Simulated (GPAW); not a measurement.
CaO2 (I4/mmm), treated twice.

Symmetry: I4/mmm, No. 139, tetragonal system. The conventional cell has a = 3.280 Å, b = 3.280 Å, c = 6.715 Å, α = 90.00°, β = 90.00°, γ = 90.00°. Nearest to Ca lie 10 O at 2.44 to 2.61 Å. Nearest to O lie 1 O at 1.50 Å and 5 Ca at 2.44 to 2.61 Å. Farther neighbours and most contacts between anions are not listed.

```cif
data_structure
_symmetry_space_group_name_H-M 'P 1'
_symmetry_Int_Tables_number 1
_cell_length_a 4.0808
_cell_length_b 4.0808
_cell_length_c 4.0808
_cell_angle_alpha 132.605
_cell_angle_beta 132.605
_cell_angle_gamma 69.275
_cell_volume 36.13
loop_
_atom_site_label
_atom_site_type_symbol
_atom_site_fract_x
_atom_site_fract_y
_atom_site_fract_z
_atom_site_occupancy
Ca1 Ca 0.50000 0.50000 0.00000 1
O2 O 0.88795 0.88795 0.00000 1
O3 O 0.11205 0.11205 0.00000 1
```

The cell and positions are those that the Materials Project relaxed with its own functionals (PBE, PBE+U or r2SCAN), kept fixed.

The first (GPAW, G0W0 on LDA, PAW, 4×4×4 mesh, 56 bands, screening to 78 eV, Godby-Needs plasmon pole) moved the gap on the mesh from 2.91 eV to 5.90 eV.

**Question.** What gap does the second give (GPAW, G0W0 on LDA, extrapolated in the cutoff, PAW, 4×4×4 mesh, screening to 130 eV, Godby-Needs plasmon pole)?

5.80 eV, that is −0.10 eV from the first. 

These stock PAW sets were not made for GW.

In the G0W0, extrapolated in the cutoff run levels were corrected at 3 k points alone, so a gap called «on the mesh» is the least over those, and an edge elsewhere would be missed.

Measured cost of this study's runs, whether or not they are used above (GPAW, LDA, CaO2, 3 atoms, cutoff 600 eV), all on 4 MPI ranks of Arm Neoverse V1, shared host:

| run | k-mesh | bands | screening cutoff | frequencies | wall time |
| --- | --- | --- | --- | --- | --- |
| SCF | 10×10×10 | – | – | – | 16 s |
| states at fixed density | 4×4×4 | 131 | – | – | 15 s |
| G0W0 | 4×4×4 | 56 | 78 eV | plasmon pole | 27 s |
| G0W0 | 4×4×4 | – | 130 eV | plasmon pole | 1.7 min |

Each time is that of one step. Some steps read the files of earlier runs, which need not all be listed here.

[Paths, hosts, dates, memory and timing lines, banners, echoed tables and standing remarks are left out of the program output.]

[Logs are printed without paths, hosts, clocks, repeated set-up lines and the standing remarks that a program may print on its own settings, such as how far it seeks lower states.]

[Runs of the session that timed out or met a known fault of the program may be left out.]

[Hosts, paths, dates, database ids (printed as entryN), source tags and the programs' standing remarks are cut or masked in the printed files.]
